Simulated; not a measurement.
# CeAl4Si2Rh: which magnetic order is lowest, part 2 of 2

A self-consistent run ends on one state, which hangs on the start. Several orders of CeAl4Si2Rh are therefore started and their energies compared.

Plane-wave spin-polarised DFT; first run at PBE with U = 6 eV on Ce f; each input names its own settings.

So far, largest site moment (μB): step 2 (start 1: ferro +) 0.992.

In doubt: a part-filled 4f shell, where there is one, can sit in one of many states (steps 3, 4, 5), so energies may not be the lowest and differences between runs may mislead; couplings from runs with rigid moments are approximate, which bears on exchange couplings and what follows from them; derivatives with an open 4f shell can jump between states (in some of the runs), which bears on exchange couplings and what follows from them.

## Step 3: Order 2, typed as antiferro q=(0,1/2,0) +−

Level of this step: PBE with U = 6 eV on Ce f; plane-wave spin-polarised DFT, collinear, default PAW files, self-consistent single point.

Wavevectors q are in fractions of the reciprocal vectors of the first cell as typed.

Opposed moments come next; the k mesh has the same density, so that energies compare.

To compare like with like, the orbital state of the lowest run so far is carried over.

The cell is doubled to 16 atoms to hold this order.

Contents of input.yaml:

```yaml
crystal:
  lattice:
    - [4.245376, 0.0, 0.0]
    - [0.0, 8.490752, 0.0]
    - [0.0, 0.0, 7.90682]
  atoms:
    - { symbol: Ce, position: [0.0, 0.0, 0.5], spin: 1.0 }
    - { symbol: Ce, position: [0.0, 0.5, 0.5], spin: -1.0 }
    - { symbol: Al, position: [0.0, 0.25, 0.829271] }
    - { symbol: Al, position: [0.0, 0.75, 0.829271] }
    - { symbol: Al, position: [0.5, 0.0, 0.829271] }
    - { symbol: Al, position: [0.5, 0.5, 0.829271] }
    - { symbol: Al, position: [0.0, 0.25, 0.170729] }
    - { symbol: Al, position: [0.0, 0.75, 0.170729] }
    - { symbol: Al, position: [0.5, 0.0, 0.170729] }
    - { symbol: Al, position: [0.5, 0.5, 0.170729] }
    - { symbol: Si, position: [0.5, 0.25, 0.64407] }
    - { symbol: Si, position: [0.5, 0.75, 0.64407] }
    - { symbol: Si, position: [0.5, 0.25, 0.35593] }
    - { symbol: Si, position: [0.5, 0.75, 0.35593] }
    - { symbol: Rh, position: [0.0, 0.0, 0.0] }
    - { symbol: Rh, position: [0.0, 0.5, 0.0] }
magnetization:
  spin_polarized: true
kpoints:
  mp_grid: { grid: [10, 5, 6] }
hamiltonian:
  xc: pbe
  hubbard:
    occupation_matrices:
      a0_more:
        matrix:
          - [0.0109, 0.0, 0.0, -0.0003, 0.0, 0.0, 0.0]
          - [0.0, 0.0046, 0.0, 0.0, 0.0, 0.0018, 0.0]
          - [0.0, 0.0, 0.628, 0.0, 0.0, 0.0, -0.4738]
          - [-0.0003, 0.0, 0.0, 0.0088, 0.0, 0.0, 0.0]
          - [0.0, 0.0, 0.0, 0.0, 0.0095, 0.0, 0.0]
          - [0.0, 0.0018, 0.0, 0.0, 0.0, 0.0079, 0.0]
          - [0.0, 0.0, -0.4738, 0.0, 0.0, 0.0, 0.3657]
      a0_less:
        matrix:
          - [0.0101, 0.0, 0.0, 0.0, 0.0, 0.0, 0.0]
          - [0.0, 0.0039, 0.0, 0.0, 0.0, 0.0014, 0.0]
          - [0.0, 0.0, 0.0034, 0.0, 0.0, 0.0, -0.0006]
          - [0.0, 0.0, 0.0, 0.0074, 0.0, 0.0, 0.0]
          - [0.0, 0.0, 0.0, 0.0, 0.0089, 0.0, 0.0]
          - [0.0, 0.0014, 0.0, 0.0, 0.0, 0.0071, 0.0]
          - [0.0, 0.0, -0.0006, 0.0, 0.0, 0.0, 0.0066]
    sites:
      - { site: 0, l: f, u_eff: 6.0, starting_ns: [{ spin: up, occupation_matrix: a0_more }, { spin: down, occupation_matrix: a0_less }] }
      - { site: 1, l: f, u_eff: 6.0, starting_ns: [{ spin: up, occupation_matrix: a0_less }, { spin: down, occupation_matrix: a0_more }] }
scf:
  occupations: { method: fermi_dirac, width: 0.1 }
  lower_state_search: "off"
checkpoint:
  write: ground.run
  compress: false
  write_wavefunctions: false
  write_every: 100000
```

Command:

```sh
> dft run input.yaml --threads 4 --pin off --max-ram 8192MiB --backend cpu --events-out ev --progress --plain --runs-dir out
```

Numbers of over 12 decimals in the logs are rounded to 6 here.

What it wrote:

```text
[...]
band count auto-derived: 68, from the close of a first SCF at 66 (N_el = 98.0; filled up to band 49; 66 by the electrons, moments and atoms)
[...]
Crystal: 16 atoms, lattice volume = 285.013 Å³
Basis set: ecut = 420 eV, 5541 PW (Γ)
Bands: 66, of which v1, the nominal top of the filled ones, is band 49 counted from 1 (48 counted from 0)
Symmetry: 8 space group operations
[...]
k-points: 72 of 300
[...]
Starting moments: Σ|m| = 2 μB on 2 of 16 sites
Starting magnetic order: antiferromagnet; a translation exchanges its spin sublattices: spin-degenerate at every k-point
[...]
SCF iter   1: F=—  HF=-32826.746670 eV  |F-HF|=—  |Δ(HF+E_count)|=         —  Δρ=9.40e-2 (↑9.40e-2 ↓9.40e-2)  dr2=2.62e2  dr2_m=1.12e0  M=0.000 μB ∫|m|=2.156 μB  β_m=1.00  ethr=3.10e-3  ⟨swp⟩=12.0  Hψ=27015  notcnv=0
[...]
SCF iter   6: F=—  HF=-32808.219001 eV  |F-HF|=—  |Δ(HF+E_count)|=   2.37e-2  Δρ=2.61e-3 (↑2.61e-3 ↓2.61e-3)  dr2=1.24e-1  dr2_m=1.86e-4  M=0.000 μB ∫|m|=2.223 μB  β_m=0.30  ethr=2.56e-4  ⟨swp⟩=7.9  Hψ=11737  notcnv=0  defer=69
[...]
spin-set hold released at iteration 6 (site moments contracting): the magnetisation degrees of freedom join the quasi-Newton model from the next iteration; the mixer history was flushed
SCF iter   7: F=—  HF=-32808.215419 eV  |F-HF|=—  |Δ(HF+E_count)|=   3.58e-3  Δρ=1.09e-3 (↑1.09e-3 ↓1.09e-3)  dr2=1.55e-2  dr2_m=5.57e-5  M=0.000 μB ∫|m|=2.224 μB  β_m=0.39  ethr=1.26e-4  ⟨swp⟩=3.1  Hψ=7943  notcnv=0  defer=40
[...]
SCF iter  13: F=-32808.227005 eV  HF=-32808.227005 eV  |F-HF|=4.95e-8  |Δ(HF+E_count)|=   1.41e-7  Δρ=1.78e-6 (↑1.78e-6 ↓1.78e-6)  dr2=1.18e-8  dr2_m=4.55e-9  M=0.000 μB ∫|m|=2.223 μB  ethr=9.97e-11  ⟨swp⟩=4.6  Hψ=12933  notcnv=0
SCF 1, on 66 bands, converged in 13 iterations: F = -32808.227005 eV; the run's SCF on all bands comes behind
[...]
The result of the SCF on 66 bands, without forces or a stress, told ahead of the SCF on all bands, whose result is the run's:
SCF converged after 13 iterations
Magnetization: 0.0000 μB (49.0000 up, 49.0000 down)
Absolute magnetization: 2.1912 μB (∫|ρ↑−ρ↓|, with the PAW one-centre terms)
[...]
Per-site moments (μB) at R_I (Å): [(0.997827, 1.324455), (-0.997827, 1.324455), (3.8211235439732166e-17, 1.037673), (-2.3152181048085216e-18, 1.037673), (-6.137321141711485e-5, 1.037673), (6.137321141711873e-5, 1.037673), (2.852765759820411e-17, 1.037673), (2.5405024566273642e-17, 1.037673), (-6.137321141710273e-5, 1.037673), (6.137321141710458e-5, 1.037673), (-1.1732804980837235e-17, 0.939787), (-7.824872419551628e-18, 0.939787), (-9.639632651872131e-18, 0.939787), (-3.544951273455214e-17, 0.939787), (0.00193276, 1.037673), (-0.00193276, 1.037673)]
Free energy (F): -32808.227005 eV
[...]
Internal energy: -32808.072573 eV  (E = F + TS)
E sigma→0 (E₀):  -32808.149789 eV
Entropy (-TS):   -0.154432 eV (-9.652 meV/atom)
Fermi energy:    10.983246 eV
[...]
--- Specified on-site occupations, and those of the state reported ---
  electrons in the specified blocks: 2.1656 specified, 2.1653 found
  site 1 (l=f) ↓: largest change of an orbital's occupation 0.0010; electrons 1.0354 specified, 1.0355 found; spectral distance 0.0002
  site 0 (l=f) ↑: largest change of an orbital's occupation 0.0010; electrons 1.0354 specified, 1.0355 found; spectral distance 0.0002
[...]
--- Band table (eV; the first three rows and the last of 144) ---
  k-point 0 ↑: bands = [... 45 lower, 9.6658, 10.5351, 10.7500, 11.1949, 11.1964, 11.2547, 11.4172, 11.4647, ... 13 higher]
  k-point 1 ↑: bands = [... 45 lower, 9.8771, 10.6475, 10.6555, 10.6971, 10.8067, 11.4034, 11.4553, 11.4563, ... 13 higher]
  k-point 2 ↑: bands = [... 45 lower, 10.0196, 10.4596, 10.5502, 10.6133, 10.8739, 11.7912, 11.8251, 11.8527, ... 13 higher]
  k-point 71 ↓: bands = [... 45 lower, 8.6567, 8.8591, 9.8400, 10.5593, 11.9551, 12.0247, 12.1709, 12.2028, ... 13 higher]
Bands: 68, of which v1, the nominal top of the filled ones, is band 49 counted from 1 (48 counted from 0)
[...]
Starting moments: Σ|m| = 2 μB on 2 of 16 sites; this step starts from the density that it was given
iter 1 solved again at ethr=1.41e-6 eV; its pass at ethr=3.10e-3 eV (dr2=1.38e-3 eV) is discarded
SCF iter   1: F=—  HF=-32808.227005 eV  |F-HF|=—  |Δ(HF+E_count)|=         —  Δρ=1.81e-6 (↑1.81e-6 ↓1.81e-6)  dr2=1.26e-8  dr2_m=4.44e-9  M=0.000 μB ∫|m|=2.223 μB  β_m=0.30  ethr=1.41e-6  ⟨swp⟩=3.4  Hψ=36354  notcnv=0
eigensolver tolerance schedule: the retry pair's looser diagonalisation over-reported the residual by 110229.56 of it (diagonalisation noise at an unbounded share of the residual, at the tolerance the schedule requests for it); recorded, not acted on — ethr = c·dr2/N_el stays at c = 1.0e-1
[...]
SCF iter   2: F=-32808.227005 eV  HF=-32808.227005 eV  |F-HF|=4.66e-8  |Δ(HF+E_count)|=   2.29e-7  Δρ=1.69e-6 (↑1.69e-6 ↓1.69e-6)  dr2=8.97e-9  dr2_m=4.22e-9  M=0.000 μB ∫|m|=2.223 μB  ethr=1.28e-11  ⟨swp⟩=14.1  Hψ=30822  notcnv=0
SCF 2 converged in 2 iterations: F = -32808.227005 eV  dr2 = 8.97e-9
SCF converged after 15 iterations (13 of them on 66 bands)
Magnetization: 0.0000 μB (49.0000 up, 49.0000 down)
Absolute magnetization: 2.1912 μB (∫|ρ↑−ρ↓|, with the PAW one-centre terms)
[...]
Per-site moments (μB) at R_I (Å): [(0.997827, 1.324455), (-0.997827, 1.324455), (2.69936379905364e-17, 1.037673), (1.5740487887995263e-18, 1.037673), (-6.139330240011687e-5, 1.037673), (6.139330240011106e-5, 1.037673), (3.059856224472043e-17, 1.037673), (-1.1291192939218749e-17, 1.037673), (-6.139330240014621e-5, 1.037673), (6.139330240012122e-5, 1.037673), (-4.5053748966203604e-17, 0.939787), (8.737118667960399e-18, 0.939787), (-9.290139734873278e-18, 0.939787), (-9.927851050102279e-18, 0.939787), (0.0019328, 1.037673), (-0.0019328, 1.037673)]
Free energy (F): -32808.227005 eV
[...]
Internal energy: -32808.072573 eV  (E = F + TS)
E sigma→0 (E₀):  -32808.149789 eV
Entropy (-TS):   -0.154432 eV (-9.652 meV/atom)
Fermi energy:    10.983246 eV
[...]
--- Specified on-site occupations, and those of the state reported ---
  electrons in the specified blocks: 2.1656 specified, 2.1653 found
[...]
--- Band table (eV; the first three rows and the last of 144) ---
  k-point 0 ↑: bands = [... 45 lower, 9.6658, 10.5351, 10.7500, 11.1949, 11.1964, 11.2547, 11.4172, 11.4647, ... 15 higher]
  k-point 1 ↑: bands = [... 45 lower, 9.8771, 10.6475, 10.6555, 10.6971, 10.8067, 11.4034, 11.4553, 11.4563, ... 15 higher]
  k-point 2 ↑: bands = [... 45 lower, 10.0196, 10.4596, 10.5502, 10.6133, 10.8739, 11.7912, 11.8251, 11.8527, ... 15 higher]
  k-point 71 ↓: bands = [... 45 lower, 8.6567, 8.8591, 9.8400, 10.5593, 11.9551, 12.0247, 12.1709, 12.2028, ... 15 higher]
Occupation matrices written to <dir>
```

It took 70 s on 4 threads of Arm Neoverse V2, shared host; peak memory 2.6 GiB.

Site moment by atom:

```tsv
atom	site moment (μB)
Ce1	0.998
Ce2	-0.998
Al3	0.000
Al4	0.000
Al5	0.000
Al6	0.000
Al7	0.000
Al8	0.000
Al9	0.000
Al10	0.000
Si11	0.000
Si12	0.000
Si13	0.000
Si14	0.000
Rh15	0.002
Rh16	-0.002
```

The run ends antiferromagnetic, with moments up to 0.998 μB, 0.0850 meV an atom below the first run in free energy.

## Step 4: Order 3, typed as antiferro q=(1/2,1/2,0) +−

The density is converged from the given moments; the state reached depends on that start.

The shells start from the occupation matrices of the lowest run so far, in the hope that the orders share one orbital state.

The cell is doubled to 16 atoms to hold this order.

This run holds the same structure in another cell (a 4.245 → 8.491 Å, b 8.491 → 6.004 Å, γ 90.0 → 45.0°).

Contents of input.yaml:

```yaml
crystal:
  lattice:
    - [8.490752, 0.0, 0.0]
    - [4.245376, 4.245376, 0.0]
    - [0.0, 0.0, 7.90682]
  atoms:
    - { symbol: Ce, position: [0.0, 0.0, 0.5], spin: 1.0 }
    - { symbol: Ce, position: [0.5, 0.0, 0.5], spin: -1.0 }
    - { symbol: Al, position: [0.75, 0.5, 0.829271] }
    - { symbol: Al, position: [0.25, 0.5, 0.829271] }
    - { symbol: Al, position: [0.25, 0.0, 0.829271] }
    - { symbol: Al, position: [0.75, 0.0, 0.829271] }
    - { symbol: Al, position: [0.75, 0.5, 0.170729] }
    - { symbol: Al, position: [0.25, 0.5, 0.170729] }
    - { symbol: Al, position: [0.25, 0.0, 0.170729] }
    - { symbol: Al, position: [0.75, 0.0, 0.170729] }
    - { symbol: Si, position: [0.0, 0.5, 0.64407] }
    - { symbol: Si, position: [0.5, 0.5, 0.64407] }
    - { symbol: Si, position: [0.0, 0.5, 0.35593] }
    - { symbol: Si, position: [0.5, 0.5, 0.35593] }
    - { symbol: Rh, position: [0.0, 0.0, 0.0] }
    - { symbol: Rh, position: [0.5, 0.0, 0.0] }
magnetization:
  spin_polarized: true
kpoints:
  mp_grid: { grid: [5, 10, 6] }
hamiltonian:
  xc: pbe
  hubbard:
    occupation_matrices:
      a0_more:
        matrix:
          - [0.0111, 0.0, 0.0, -0.0003, 0.0, 0.0, 0.0]
          - [0.0, 0.0045, 0.0, 0.0, 0.0, 0.0017, 0.0]
          - [0.0, 0.0, 0.6271, 0.0, 0.0, 0.0, -0.4741]
          - [-0.0003, 0.0, 0.0, 0.0089, 0.0, 0.0, 0.0]
          - [0.0, 0.0, 0.0, 0.0, 0.0096, 0.0, 0.0]
          - [0.0, 0.0017, 0.0, 0.0, 0.0, 0.008, 0.0]
          - [0.0, 0.0, -0.4741, 0.0, 0.0, 0.0, 0.3664]
      a0_less:
        matrix:
          - [0.0099, 0.0, 0.0, 0.0, 0.0, 0.0, 0.0]
          - [0.0, 0.004, 0.0, 0.0, 0.0, 0.0015, 0.0]
          - [0.0, 0.0, 0.0034, 0.0, 0.0, 0.0, -0.0007]
          - [0.0, 0.0, 0.0, 0.0073, 0.0, 0.0, 0.0]
          - [0.0, 0.0, 0.0, 0.0, 0.0088, 0.0, 0.0]
          - [0.0, 0.0015, 0.0, 0.0, 0.0, 0.007, 0.0]
          - [0.0, 0.0, -0.0007, 0.0, 0.0, 0.0, 0.0067]
    sites:
      - { site: 0, l: f, u_eff: 6.0, starting_ns: [{ spin: up, occupation_matrix: a0_more }, { spin: down, occupation_matrix: a0_less }] }
      - { site: 1, l: f, u_eff: 6.0, starting_ns: [{ spin: up, occupation_matrix: a0_less }, { spin: down, occupation_matrix: a0_more }] }
scf:
  occupations: { method: fermi_dirac, width: 0.1 }
  lower_state_search: "off"
checkpoint:
  write: ground.run
  compress: false
  write_wavefunctions: false
  write_every: 100000
```

What it wrote:

```text
Warning: crystal.symmetry: narrowed to the stabiliser of the occupation matrices — unitary ops 16 → 8, anti-unitary 16 → 8; lowered by the specified shells (site 0, l: f), (site 1, l: f); largest admitted image defect 3.3e-16, smallest excluded 6.2e-1 — at a splitting's scale: the group the occupation matrices' own texture admits
[...]
Crystal: 16 atoms, lattice volume = 285.013 Å³
[...]
k-point 1 ↑: bands = [... 45 lower, 9.2717, 9.2951, 9.8773, 10.6494, 11.4034, 11.4554, 11.5009, 12.0314, ... 15 higher]
  k-point 2 ↑: bands = [... 45 lower, 9.0962, 9.1421, 10.5504, 10.8739, 11.7785, 11.8255, 11.8528, 11.9070, ... 15 higher]
  k-point 71 ↓: bands = [... 45 lower, 9.4791, 9.6219, 10.5583, 10.6776, 11.2309, 11.8598, 12.0660, 12.2708, ... 15 higher]
Occupation matrices written to <dir>
[key lines of the parts left out:]
SCF converged after 17 iterations (15 of them on 66 bands)
Magnetization: 0.0000 μB (49.0000 up, 49.0000 down)
Free energy (F): -32808.224287 eV
Fermi energy:    10.983406 eV
```

Wall time 78 s (4 threads); peak memory 2.6 GiB.

Site moment by atom:

```tsv
atom	site moment (μB)
Ce1	0.993
Ce2	-0.993
Al3	0.000
Al4	0.000
Al5	0.000
Al6	0.000
Al7	0.000
Al8	0.000
Al9	0.000
Al10	0.000
Si11	0.000
Si12	0.000
Si13	0.000
Si14	0.000
Rh15	-0.001
Rh16	0.001
```

The run ends antiferromagnetic, with moments up to 0.993 μB, 0.0849 meV an atom above the first run in free energy.

## Step 5: Order 4, typed as ferro +

The density is converged from the given moments; the state reached depends on that start.

An open shell under U can end in several orbital states, so this order is run again from the occupation matrices of the lowest run so far.

Contents of input.yaml:

```yaml
crystal:
  lattice:
    - [4.245376, 0.0, 0.0]
    - [0.0, 4.245376, 0.0]
    - [0.0, 0.0, 7.90682]
  atoms:
    - { symbol: Ce, position: [0.0, 0.0, 0.5], spin: 1.0 }
    - { symbol: Al, position: [0.0, 0.5, 0.829271] }
    - { symbol: Al, position: [0.5, 0.0, 0.829271] }
    - { symbol: Al, position: [0.0, 0.5, 0.170729] }
    - { symbol: Al, position: [0.5, 0.0, 0.170729] }
    - { symbol: Si, position: [0.5, 0.5, 0.64407] }
    - { symbol: Si, position: [0.5, 0.5, 0.35593] }
    - { symbol: Rh, position: [0.0, 0.0, 0.0] }
magnetization:
  spin_polarized: true
kpoints:
  mp_grid: { grid: [10, 10, 6] }
hamiltonian:
  xc: pbe
  hubbard:
    occupation_matrices:
      a0_more:
        matrix:
          - [0.0111, 0.0, 0.0, -0.0003, 0.0, 0.0, 0.0]
          - [0.0, 0.0045, 0.0, 0.0, 0.0, 0.0017, 0.0]
          - [0.0, 0.0, 0.6271, 0.0, 0.0, 0.0, -0.4741]
          - [-0.0003, 0.0, 0.0, 0.0089, 0.0, 0.0, 0.0]
          - [0.0, 0.0, 0.0, 0.0, 0.0096, 0.0, 0.0]
          - [0.0, 0.0017, 0.0, 0.0, 0.0, 0.008, 0.0]
          - [0.0, 0.0, -0.4741, 0.0, 0.0, 0.0, 0.3664]
      a0_less:
        matrix:
          - [0.0099, 0.0, 0.0, 0.0, 0.0, 0.0, 0.0]
          - [0.0, 0.004, 0.0, 0.0, 0.0, 0.0015, 0.0]
          - [0.0, 0.0, 0.0034, 0.0, 0.0, 0.0, -0.0007]
          - [0.0, 0.0, 0.0, 0.0073, 0.0, 0.0, 0.0]
          - [0.0, 0.0, 0.0, 0.0, 0.0088, 0.0, 0.0]
          - [0.0, 0.0015, 0.0, 0.0, 0.0, 0.007, 0.0]
          - [0.0, 0.0, -0.0007, 0.0, 0.0, 0.0, 0.0067]
    sites:
      - { site: 0, l: f, u_eff: 6.0, starting_ns: [{ spin: up, occupation_matrix: a0_more }, { spin: down, occupation_matrix: a0_less }] }
scf:
  occupations: { method: fermi_dirac, width: 0.1 }
  lower_state_search: "off"
checkpoint:
  write: ground.run
  compress: false
  write_wavefunctions: false
  write_every: 100000
```

What it wrote:

```text
[...]
Crystal: 8 atoms, lattice volume = 142.506 Å³
Basis set: ecut = 420 eV, 2763 PW (Γ)
Bands: 33, of which v1, the nominal top of the filled ones, is band 25 counted from 1 (24 counted from 0)
Symmetry: 8 space group operations
k-points: 144 of 600
[...]
Starting moments: Σ|m| = 1 μB on 1 of 8 sites
[...]
k-point 1 ↑: bands = [... 21 lower, 9.2717, 9.2956, 9.8777, 10.6410, 11.3974, 11.4309, 11.5726, 12.4005, ... 6 higher]
  k-point 2 ↑: bands = [... 21 lower, 9.0937, 9.1742, 10.5396, 10.8640, 11.8087, 11.8489, 11.9224, 12.3505, ... 6 higher]
  k-point 143 ↓: bands = [... 21 lower, 8.2810, 8.3088, 8.5911, 11.7008, 12.5529, 12.5942, 14.4050, 14.4106, ... 6 higher]
Occupation matrices written to <dir>
[key lines of the parts left out:]
SCF converged after 17 iterations (14 of them on 33 bands)
Magnetization: 1.0022 μB (25.0011 up, 23.9989 down)
Free energy (F): -16404.112822 eV
Fermi energy:    10.983409 eV
```

Wall time 52 s (4 threads); peak memory 1.5 GiB; 3.4 min of CPU time.

The run ends ferromagnetic, with moments up to 0.992 μB.

It ends on the same state as the earlier run of this order.

## Step 6: Ranking

Lowest of the starts tried; no proof of the ground state. Ranking, by row:

```tsv
typed order	final state	order kept	energy over the lowest (meV an atom)	energy (meV a magnetic atom)	largest moment (μB)	net moment (μB a cell)	atoms
antiferro q=(0,1/2,0) +-	antiferromagnetic	yes	0	0	0.998	0	16
ferro +	ferromagnetic	yes	0.085	0.68	0.992	1.002	8
antiferro q=(1/2,1/2,0) +-	antiferromagnetic	yes	0.17	1.359	0.993	0	16
```

## Step 7: Do the couplings give these energies?

Couplings from a run on the lowest state (rigid moments), the nearest shells, then any above a tenth of the largest J:

```tsv
pair	distance (Å)	mean J (meV)	range within the shell (meV)
Ce–Ce	4.25	0.111	0.28
Ce–Ce	6.00	-0.0540	0
Ce–Ce	7.91	0.00663	0
Ce–Ce	8.49	8.7e-4	0.039
Ce–Ce	8.97	0.00120	0.0054
Ce–Ce	9.49	-0.00640	0.0061
```

With E = −Σ J e·e over ordered pairs, summed pair by pair out to 9.93 Å, the orders cost (meV a magnetic atom):

```tsv
typed order	self-consistent	from the couplings
antiferro q=(0,1/2,0) +-	0.0	0.0
ferro +	0.7	0.6
antiferro q=(1/2,1/2,0) +-	1.4	1.4
```

## Step 8: Results

```yaml
lowest_state_found: antiferromagnetic (typed antiferro q=(0,1/2,0) +−)
largest_site_moment_in_that_state: 0.998 μB
net_moment_a_cell_in_that_state: 0 μB
next_state: ferromagnetic, 0.680 meV a magnetic atom higher
```

**Reading.** Of the runs that finished, the antiferromagnetic state from the start «antiferro q=(0,1/2,0) +−» lies lowest, with moments up to 0.998 μB, 0.68 meV a magnetic atom below the next, a ferromagnetic state. The two lowest states lie so close that the mesh, the functional or spin–orbit coupling could swap them. The moments on Ce change by no more than 1 % between the orders, so they keep their size. A coupling run on the lowest state with moments reads a negative rotation (-0.048 meV a cell at q = (0.00, 0.29, 0.00) of its cell, a point of a coarse mesh), so another order, collinear or not, may lie lower; for orders in the ranking the self-consistent energies outweigh this reading. The couplings rank the orders as the self-consistent runs do; the largest miss is 0.117 meV, on an order at 0.680 meV.

**Limits.** Only free energies at a smearing of 0.1 eV are compared; with states at the Fermi level the differences shift at zero width. Only 3 distinct collinear end states were compared; further patterns, canted and longer-period orders are not in the ranking. Computed site moments are spin alone, inside a sphere; measured ones hold the orbital part as well. The cell is a computed entry of a database, at its computed volume; whether it is the phase that this substance takes at low temperature was not checked, so the results belong to this structure alone. The program's own search for lower states was off in the run that this rests on. Compounds of Ce, Sm and Yb can be of mixed valence; a U then imposes a local moment that the real crystal need not have. Open f shells have many stationary orbital fillings and no spin–orbit coupling acts here, so the state need not be the lowest and spin-only moments miss the orbital part.

Computed beside measured:

| quantity | measured | PBE with U = 6 eV on Ce f |
| --- | --- | --- |
| moment (Ce) (μB) | 1.14 | 1.00 (-12.5 %) |

Measured values from arxiv:1503.06860 (2015).

Verdict: The moment is off by -12.5 %. No cell relaxation is part of this session.

[Logs and program files are shortened in this print: banners, set-up blocks, solver, clock and traceback lines can be left out without a mark of their own.]

[Logs are printed without paths, hosts, clocks, repeated set-up lines and the standing remarks that a program may print on its own settings, such as how far it seeks lower states.]

[Hosts, paths, dates, database ids (printed as entryN), source tags and the programs' standing remarks are cut or masked in the printed files.]

[Where a cell is said to come from a database of computed structures, the database is the Materials Project.]
